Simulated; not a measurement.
# Magnetic state of GdScSi from several starts

A self-consistent run ends on one state, which hangs on the start. Several orders of GdScSi are therefore started and their energies compared.

Method: PBEsol with U = 6 eV on Gd f; plane-wave spin-polarised DFT, collinear, default PAW files, self-consistent single point.

**1. The structure**

The structure is tetragonal, space group I4/mmm (No. 139). The conventional cell has a = 4.228 Å, b = 4.228 Å, c = 15.584 Å, α = 90.00°, β = 90.00°, γ = 90.00°. Nearest to Gd lie 5 Si at 3.07 to 3.10 Å. Sc has 4 Si at 2.87 Å and 4 Sc at 2.99 Å nearest. Si has 4 Sc at 2.87 Å and 5 Gd at 3.07 to 3.10 Å nearest. Farther neighbours are not listed.

**2. Run 1 (ferro ++)**

The density is converged from the given moments; the state reached depends on that start.

All moments start parallel, the simplest order.

input.yaml

```yaml
crystal:
  lattice:
    - [-2.1139590792, 2.1139590792, 7.7917795605]
    - [2.1139590792, -2.1139590792, 7.7917795605]
    - [2.1139590792, 2.1139590792, -7.7917795605]
  atoms:
    - { symbol: Gd, position: [0.67821398, 0.67821398, 0.0], spin: 7.0 }
    - { symbol: Gd, position: [0.32178602, 0.32178602, 0.0], spin: 7.0 }
    - { symbol: Sc, position: [0.0, 0.5, 0.5] }
    - { symbol: Sc, position: [0.5, 0.0, 0.5] }
    - { symbol: Si, position: [0.87551332, 0.87551332, 0.0] }
    - { symbol: Si, position: [0.12448668, 0.12448668, 0.0] }
magnetization:
  spin_polarized: true
kpoints:
  mp_grid: { grid: [12, 12, 12] }
hamiltonian:
  xc: pbesol
  hubbard:
    sites: [{ species: Gd, l: f, u_eff: 6.0 }]
    projectors: ortho-atomic
scf:
  occupations: { method: fermi_dirac, width: 0.1 }
  lower_state_search: "off"
checkpoint:
  write: ground.run
  compress: false
  write_wavefunctions: false
  write_every: 100000
```

The run is started by

```sh
$ dft run input.yaml --threads 4 --pin off --max-ram 8192MiB --backend cpu --events-out ev --progress --plain --runs-dir out
```

Numbers of over 12 decimals in the logs are rounded to 6 here.

The program printed:

```text
basis.fft_grid_basis auto: the FFT boxes are laid along the combinations [[1, 0, 1], [0, 1, 1], [0, 0, 1]] of the cell's own vectors, 4.228, 4.228 and 8.346 Å long. The dense box has 30×30×60 points. Along the cell's own vectors, as sized, it would have 60×60×60, 4.00 times as many. Of the 16 symmetry operations that the crystal satisfies within crystal.symmetry.tolerance (time reversal apart; of a slab, those that k [...]
Engine: dft, aarch64-unknown-linux-gnu
Pseudopotentials: kind: paw
Pseudopotential: Gd, paw, valence charge 18, recommended cutoff 420 eV (normal), Gd.paw
Pseudopotential: Sc, paw, valence charge 11, recommended cutoff 420 eV (normal), Sc.paw
Pseudopotential: Si, paw, valence charge 4, recommended cutoff 420 eV (normal), Si.paw
Functional definition: PBEsol
  exchange = pbesol_x
  correlation = pbesol_c
Crystal: 6 atoms, lattice volume = 139.280 Å³
Basis set: ecut = 420 eV, 2687 PW (Γ), FFT grids on a1+a3, a2+a3, a3
Bands: 48, of which v1, the nominal top of the filled ones, is band 33 counted from 1 (32 counted from 0)
Symmetry: 16 space group operations
Space group: I4/mmm (ITA 139), of the structure as read, at distance tolerance 5.2e-5 Å
Magnetic group: BNS 139.531 (UNI 1191), of the structure as read, at distance tolerance 5.2e-5 Å
k-points: 163 of 1728
Non-local potential: Gd, projectors of the file, l = 0: 3, l = 1: 2, l = 2: 2, l = 3: 3
Non-local potential: Sc, projectors of the file, l = 0: 3, l = 1: 2, l = 2: 3, l = 3: 1
Non-local potential: Si, projectors of the file, l = 0: 2, l = 1: 2, l = 2: 2
PAW form: soft (Blöchl's): semilocal exchange-correlation on the pseudo side does not see the compensation charge
PAW frozen core: Gd, regenerated for the run's functional, and the local potential with it (the file was generated under x = pbe(κ = 0.804, μ = 0.219515), c = pbe(β = 0.066725))
PAW frozen core: Sc, regenerated for the run's functional, and the local potential with it (the file was generated under x = pbe(κ = 0.804, μ = 0.219515), c = pbe(β = 0.066725))
PAW frozen core: Si, regenerated for the run's functional, and the local potential with it (the file was generated under x = pbe(κ = 0.804, μ = 0.219515), c = pbe(β = 0.066725))
PAW one-centre angular grid: Gd, 590 points (default); XC on 64 Gauss nodes
PAW one-centre angular grid: Sc, 590 points (default); XC on 64 Gauss nodes
PAW one-centre angular grid: Si, 110 points (default); XC on 64 Gauss nodes
Initial density: superposition of atomic densities (chi_scale 0.1, normalization cell, long waves kept (reshape's long-wave potential 0.00 eV rms))
Starting moments: Σ|m| = 14 μB on 2 of 6 sites
Initial wavefunctions: pseudopotential atomic-orbital guess
Functional: x = pbesol(κ = 0.804, μ = 0.123457), c = pbesol(β = 0.046)
SCF iter   1: F=—  HF=-23921.096879 eV  |F-HF|=—  |Δ(HF+E_count)|=         —  Δρ=2.05e-1 (↑1.68e-1 ↓2.05e-1)  dr2=8.56e0  dr2_m=4.41e1  M=15.396 μB ∫|m|=15.645 μB  β_m=1.00  ethr=3.10e-3  ⟨swp⟩=6.6  Hψ=66702  notcnv=0
preconditioner: auto → Kerker (q_TF=auto, 2.409 Å⁻¹)  [metal: Δε(μ)=0.002 eV  Ē_g=8.625 eV  σ=0.100 eV  W_gap=0.00  n_scr=32 (ndim 8)  ℏωp=19.9 eV  f_vac=0.000  D(μ)=5.52/eV (n_scr^D=50)]
spin=Collinear: Kerker preconditioning applied to the charge; magnetization (m = ρ↑ − ρ↓) channel mixes plain (no charge-response kernel on spin).
SCF iter   2: F=—  HF=-23912.893552 eV  |F-HF|=—  |Δ(HF+E_count)|=    8.20e0  Δρ=2.73e-2 (↑1.17e-2 ↓2.73e-2)  dr2=4.10e0  dr2_m=2.67e-1  M=15.354 μB ∫|m|=15.632 μB  β_m=1.00  ethr=3.10e-3  ⟨swp⟩=3.0  Hψ=36226  notcnv=0  defer=505
SCF iter   3: F=—  HF=-23918.614355 eV  |F-HF|=—  |Δ(HF+E_count)|=    5.72e0  Δρ=5.46e-3 (↑5.46e-3 ↓5.19e-3)  dr2=1.67e-1  dr2_m=4.58e-3  M=15.561 μB ∫|m|=15.825 μB  β_m=1.00  ethr=3.10e-3  ⟨swp⟩=3.8  Hψ=42861  notcnv=0  defer=364
SCF iter   4: F=—  HF=-23922.193458 eV  |F-HF|=—  |Δ(HF+E_count)|=    3.58e0  Δρ=3.16e-3 (↑3.16e-3 ↓2.63e-3)  dr2=5.54e-2  dr2_m=5.62e-3  M=15.610 μB ∫|m|=15.867 μB  β_m=1.00  ethr=2.53e-4  ⟨swp⟩=4.1  Hψ=42303  notcnv=0  defer=47
SCF iter   5: F=—  HF=-23923.988196 eV  |F-HF|=—  |Δ(HF+E_count)|=    1.79e0  Δρ=1.88e-3 (↑1.34e-3 ↓1.88e-3)  dr2=7.38e-3  dr2_m=1.08e-3  M=15.658 μB ∫|m|=15.917 μB  β_m=1.00  ethr=8.39e-5  ⟨swp⟩=2.3  Hψ=30002  notcnv=0  defer=38
SCF iter   6: F=—  HF=-23924.807761 eV  |F-HF|=—  |Δ(HF+E_count)|=   8.20e-1  Δρ=9.02e-4 (↑5.68e-4 ↓9.02e-4)  dr2=1.87e-3  dr2_m=4.85e-4  M=15.671 μB ∫|m|=15.931 μB  β_m=0.30  ethr=1.12e-5  ⟨swp⟩=2.2  Hψ=31107  notcnv=0  defer=37
SCF iter   7: F=—  HF=-23925.198587 eV  |F-HF|=—  |Δ(HF+E_count)|=   3.91e-1  Δρ=1.02e-3 (↑7.29e-4 ↓1.02e-3)  dr2=1.07e-3  dr2_m=8.09e-4  M=15.672 μB ∫|m|=15.931 μB  β_m=0.30  ethr=2.84e-6  ⟨swp⟩=2.3  Hψ=30073  notcnv=0  defer=38
Mixer restart at iter 7: flushing history
spin-set hold released at iteration 7 (site moments contracting): the magnetisation degrees of freedom join the quasi-Newton model from the next iteration; the mixer history was flushed
SCF iter   8: F=—  HF=-23925.391021 eV  |F-HF|=—  |Δ(HF+E_count)|=   1.92e-1  Δρ=1.04e-3 (↑6.56e-4 ↓1.04e-3)  dr2=6.38e-4  dr2_m=8.21e-4  M=15.673 μB ∫|m|=15.931 μB  β_m=0.65  ethr=1.62e-6  ⟨swp⟩=2.2  Hψ=29417  notcnv=0  defer=41
SCF iter   9: F=—  HF=-23925.583757 eV  |F-HF|=—  |Δ(HF+E_count)|=   1.93e-1  Δρ=8.39e-4 (↑8.39e-4 ↓2.56e-4)  dr2=6.56e-4  dr2_m=3.75e-4  M=15.677 μB ∫|m|=15.931 μB  β_m=0.63  ethr=9.67e-7  ⟨swp⟩=3.8  Hψ=39074  notcnv=0  defer=89
SCF iter  10: F=—  HF=-23925.583555 eV  |F-HF|=—  |Δ(HF+E_count)|=   2.02e-4  Δρ=2.00e-4 (↑2.00e-4 ↓1.88e-4)  dr2=2.03e-5  dr2_m=4.47e-5  M=15.682 μB ∫|m|=15.936 μB  β_m=0.71  ethr=9.67e-7  ⟨swp⟩=2.0  Hψ=29763  notcnv=0  defer=537
SCF iter  11: F=—  HF=-23925.583595 eV  |F-HF|=—  |Δ(HF+E_count)|=   4.03e-5  Δρ=1.17e-4 (↑1.17e-4 ↓4.94e-5)  dr2=1.41e-5  dr2_m=8.02e-6  M=15.684 μB ∫|m|=15.939 μB  β_m=0.85  ethr=3.07e-8  ⟨swp⟩=2.0  Hψ=26171  notcnv=0  defer=547
SCF iter  12: F=—  HF=-23925.583602 eV  |F-HF|=—  |Δ(HF+E_count)|=   6.32e-6  Δρ=3.55e-5 (↑3.55e-5 ↓2.86e-5)  dr2=2.04e-6  dr2_m=9.07e-7  M=15.687 μB ∫|m|=15.942 μB  β_m=0.76  ethr=2.13e-8  ⟨swp⟩=2.0  Hψ=20415  notcnv=0  defer=551
SCF iter  13: F=—  HF=-23925.583602 eV  |F-HF|=—  |Δ(HF+E_count)|=   1.86e-7  Δρ=1.57e-5 (↑1.57e-5 ↓1.35e-5)  dr2=2.10e-7  dr2_m=2.55e-7  M=15.688 μB ∫|m|=15.943 μB  β_m=0.88  ethr=3.09e-9  ⟨swp⟩=2.1  Hψ=23925  notcnv=0  defer=551
SCF iter  14: F=-23925.583603 eV  HF=-23925.583603 eV  |F-HF|=5.82e-8  |Δ(HF+E_count)|=   7.98e-7  Δρ=6.12e-6 (↑6.12e-6 ↓6.07e-6)  dr2=1.38e-8  dr2_m=4.58e-8  M=15.689 μB ∫|m|=15.945 μB  ethr=1.52e-10  ⟨swp⟩=8.4  Hψ=63732  notcnv=0
SCF 1 converged in 14 iterations: F = -23925.583603 eV  dr2 = 1.38e-8
  greatest PAW one-centre occupation: 0.998 electrons in one spin orbital (limit 2), on the Gd atom at site 1 (counted from 0), in its partial waves of l = 0
SCF converged after 14 iterations
Magnetization: 15.6894 μB (40.8447 up, 25.1553 down)
Absolute magnetization: 15.9503 μB (∫|ρ↑−ρ↓|, with the PAW one-centre terms)
Spin contamination: 0.0977 ħ² per cell (⟨S²⟩ above its minimum at these occupations)
Per-site moments (μB) at R_I (Å): [(7.268266, 1.268283), (7.268266, 1.268283), (0.111014, 1.183538), (0.111014, 1.183538), (-0.054167, 1.183538), (-0.054167, 1.183538)]
Free energy (F): -23925.583603 eV
Harris-Foulkes:  -23925.583603 eV  (|F-HF|=5.82e-8)
Internal energy: -23925.430891 eV  (E = F + TS)
E sigma→0 (E₀):  -23925.507247 eV
Entropy (-TS):   -0.152711 eV (-25.452 meV/atom)
Fermi energy:    10.973140 eV
--- Per-component energies (eV) ---
  E_band       = -406.250895
  E_kinetic    = 1413.951130
  E_local      = -6134.229924  (includes V_loc(G=0)·N_el)
  E_nonlocal   = 793.545130
  E_hartree    = 2432.484327
  E_xc         = -782.680772
  E_vxc        = -859.849037  (∫ρ·V_xc dr)
  E_hubbard    = 0.133522  (on-site DFT+U / exact-exchange correction)
  E_vhub       = -41.781568  (the Hubbard potential's part of the band-sum identity)
  E_paw        = -15551.164328  (= ΣΔE_a)
  E_vpaw       = -442.852141  (= ΣTr[D̂ρ^β])
  E_aug_tail   = 0.000033  (compensation charges beyond the density's cutoff)
  E_ewald      = -6099.113523
  E_core_change = 1.643513  (= ΣΔE_core)
  E_smearing   = -0.152711  (= −TS)
  E_closure    = -0.000000  (closes the sum)
  Σ components = -23925.583603   (vs F -23925.583603, Δ=0.00e0)
Occupation matrices written to <dir>
```

Elapsed: 1.8 min, on 4 threads of Arm Neoverse N1, shared host; peak memory 2 GiB; 6.7 min of CPU time.

The column dr2 measures how far the density is from self-consistency, as an energy; F and HF (Harris–Foulkes) agree once it is small.

Site moment by atom:

| atom | site moment (μB) |
| --- | --- |
| Gd1 | 7.27 |
| Gd2 | 7.27 |
| Sc3 | 0.11 |
| Sc4 | 0.11 |
| Si5 | -0.05 |
| Si6 | -0.05 |

The run ends ferromagnetic, with moments up to 7.27 μB.

**3. Order 2, typed as antiferro +−**

Opposed moments come next; the k mesh has the same density, so that energies compare.

Changes to input.yaml since step 2:

```diff
@@ -7,3 +7,3 @@
     - { symbol: Gd, position: [0.67821398, 0.67821398, 0.0], spin: 7.0 }
-    - { symbol: Gd, position: [0.32178602, 0.32178602, 0.0], spin: 7.0 }
+    - { symbol: Gd, position: [0.32178602, 0.32178602, 0.0], spin: -7.0 }
     - { symbol: Sc, position: [0.0, 0.5, 0.5] }
```

The program printed:

```text
[...]
Crystal: 6 atoms, lattice volume = 139.280 Å³
Basis set: ecut = 420 eV, 2687 PW (Γ), FFT grids on a1+a3, a2+a3, a3
Bands: 48, of which v1, the nominal top of the filled ones, is band 33 counted from 1 (32 counted from 0)
Symmetry: 8 space group operations
[...]
k-points: 163 of 1728 (time reversal used)
[...]
Starting moments: Σ|m| = 14 μB on 2 of 6 sites
Starting magnetic order: antiferromagnet; an inversion exchanges its spin sublattices: spin-degenerate at every k-point
[...]
SCF iter   1: F=—  HF=-23921.066833 eV  |F-HF|=—  |Δ(HF+E_count)|=         —  Δρ=1.88e-1 (↑1.88e-1 ↓1.88e-1)  dr2=1.13e1  dr2_m=4.42e1  M=-0.000 μB ∫|m|=14.892 μB  β_m=1.00  ethr=3.10e-3  ⟨swp⟩=6.2  Hψ=72786  notcnv=0  defer=81
[...]
SCF iter  14: F=-23925.427292 eV  HF=-23925.427292 eV  |F-HF|=1.50e-8  |Δ(HF+E_count)|=   2.04e-8  Δρ=1.56e-6 (↑1.56e-6 ↓1.56e-6)  dr2=2.19e-8  dr2_m=1.85e-9  M=0.000 μB ∫|m|=14.783 μB  ethr=1.52e-10  ⟨swp⟩=11.0  Hψ=69751  notcnv=0
SCF 1 converged in 14 iterations: F = -23925.427292 eV  dr2 = 2.19e-8
[...]
SCF converged after 14 iterations
Magnetization: 0.0000 μB (33.0000 up, 33.0000 down)
Absolute magnetization: 14.7907 μB (∫|ρ↑−ρ↓|, with the PAW one-centre terms)
[...]
Per-site moments (μB) at R_I (Å): [(7.122099, 1.268283), (-7.122098, 1.268283), (4.774923566607943e-7, 1.183538), (4.774923569622275e-7, 1.183538), (0.027166, 1.183538), (-0.027166, 1.183538)]
Free energy (F): -23925.427292 eV
[...]
Internal energy: -23925.186523 eV  (E = F + TS)
E sigma→0 (E₀):  -23925.306908 eV
Entropy (-TS):   -0.240769 eV (-40.128 meV/atom)
Fermi energy:    10.983847 eV
[...]
Occupation matrices written to <dir>
```

Run time: 3 min. Hardware: 4 threads; peak memory 2 GiB; 12 min of CPU time.

Site moment by atom:

| atom | site moment (μB) |
| --- | --- |
| Gd1 | 7.12 |
| Gd2 | -7.12 |
| Sc3 | 0.00 |
| Sc4 | 0.00 |
| Si5 | 0.03 |
| Si6 | -0.03 |

The run ends antiferromagnetic, with moments up to 7.12 μB, 26.1 meV an atom above the first run in free energy.

**4. Start 3: antiferro q=(1/2,1/2,1/2) +−+−**

Wavevectors q are in fractions of the reciprocal vectors of the first cell as typed.

The cell is doubled to 12 atoms to hold this order.

input.yaml, the sections that differ from step 3:

```yaml
crystal:
  lattice:
    - [-4.2279181584, 4.2279181584, 15.583559121]
    - [0.0, 0.0, 15.583559121]
    - [0.0, 4.2279181584, 0.0]
  atoms:
    - { symbol: Gd, position: [0.0, 0.67821398, 0.0], spin: 7.0 }
    - { symbol: Gd, position: [0.5, 0.67821398, 0.0], spin: -7.0 }
    - { symbol: Gd, position: [0.0, 0.32178602, 0.0], spin: 7.0 }
    - { symbol: Gd, position: [0.5, 0.32178602, 0.0], spin: -7.0 }
    - { symbol: Sc, position: [0.5, 0.5, 0.5] }
    - { symbol: Sc, position: [0.0, 0.5, 0.5] }
    - { symbol: Sc, position: [0.0, 0.0, 0.5] }
    - { symbol: Sc, position: [0.5, 0.0, 0.5] }
    - { symbol: Si, position: [0.0, 0.87551332, 0.0] }
    - { symbol: Si, position: [0.5, 0.87551332, 0.0] }
    - { symbol: Si, position: [0.0, 0.12448668, 0.0] }
    - { symbol: Si, position: [0.5, 0.12448668, 0.0] }
kpoints:
  mp_grid: { grid: [6, 12, 12] }
# magnetization, hamiltonian, scf, checkpoint: as in step 3
```

The program printed:

```text
[...]
Crystal: 12 atoms, lattice volume = 278.561 Å³
Basis set: ecut = 420 eV, 5385 PW (Γ), FFT grids on a1−a2−a3, a2, a3
Bands: 96, of which v1, the nominal top of the filled ones, is band 66 counted from 1 (65 counted from 0)
Symmetry: 16 space group operations
[...]
k-points: 100 of 864
[...]
Starting moments: Σ|m| = 28 μB on 4 of 12 sites
[...]
Free energy (F): -47850.866312 eV
[...]
Internal energy: -47850.399067 eV  (E = F + TS)
E sigma→0 (E₀):  -47850.632689 eV
Entropy (-TS):   -0.467246 eV (-38.937 meV/atom)
Fermi energy:    10.973533 eV
[...]
Occupation matrices written to <dir>
[key lines of the parts left out:]
SCF converged after 14 iterations
Magnetization: 0.0000 μB (66.0000 up, 66.0000 down)
```

The job ended after 2.7 min (4 threads; peak memory 4.2 GiB; 11 min of CPU time).

Site moment by atom:

| atom | site moment (μB) |
| --- | --- |
| Gd1 | 7.13 |
| Gd2 | -7.13 |
| Gd3 | 7.13 |
| Gd4 | -7.13 |
| Sc5 | -0.06 |
| Sc6 | 0.06 |
| Sc7 | -0.06 |
| Sc8 | 0.06 |
| Si9 | 0.03 |
| Si10 | -0.03 |
| Si11 | 0.03 |
| Si12 | -0.03 |

The run ends antiferromagnetic, with moments up to 7.13 μB, 25.1 meV an atom above the first run in free energy.

**5. Order 4, typed as antiferro q=(1/2,1/2,1/2) +−−+**

The density is converged from the given moments; the state reached depends on that start.

This order needs a doubled cell of 12 atoms.

Changes to input.yaml since step 4:

```diff
@@ -8,4 +8,4 @@
     - { symbol: Gd, position: [0.5, 0.67821398, 0.0], spin: -7.0 }
-    - { symbol: Gd, position: [0.0, 0.32178602, 0.0], spin: 7.0 }
-    - { symbol: Gd, position: [0.5, 0.32178602, 0.0], spin: -7.0 }
+    - { symbol: Gd, position: [0.0, 0.32178602, 0.0], spin: -7.0 }
+    - { symbol: Gd, position: [0.5, 0.32178602, 0.0], spin: 7.0 }
     - { symbol: Sc, position: [0.5, 0.5, 0.5] }
```

The program printed:

```text
[...]
Crystal: 12 atoms, lattice volume = 278.561 Å³
Basis set: ecut = 420 eV, 5385 PW (Γ), FFT grids on a1−a2−a3, a2, a3
Bands: 96, of which v1, the nominal top of the filled ones, is band 66 counted from 1 (65 counted from 0)
Symmetry: 16 space group operations
[...]
k-points: 100 of 864
[...]
Starting moments: Σ|m| = 28 μB on 4 of 12 sites
[...]
Free energy (F): -47851.120902 eV
[...]
Internal energy: -47850.753590 eV  (E = F + TS)
E sigma→0 (E₀):  -47850.937246 eV
Entropy (-TS):   -0.367312 eV (-30.609 meV/atom)
Fermi energy:    11.020894 eV
[...]
Occupation matrices written to <dir>
[key lines of the parts left out:]
SCF converged after 14 iterations
Magnetization: 0.0000 μB (66.0000 up, 66.0000 down)
```

The job ended after 2.9 min (4 threads; peak memory 4.2 GiB).

The run ends antiferromagnetic, with moments up to 7.26 μB, 3.86 meV an atom above the first run in free energy.

(Part 1 of 2 ends here.)

[Logs and program files are shortened in this print: banners, set-up blocks, solver, clock and traceback lines can be left out without a mark of their own.]

[Logs are printed without paths, hosts, clocks, repeated set-up lines and the standing remarks that a program may print on its own settings, such as how far it seeks lower states.]

[Hosts, paths, dates, database ids (printed as entryN), source tags and the programs' standing remarks are cut or masked in the printed files.]

[Where a cell is said to come from a database of computed structures, the database is the Materials Project.]
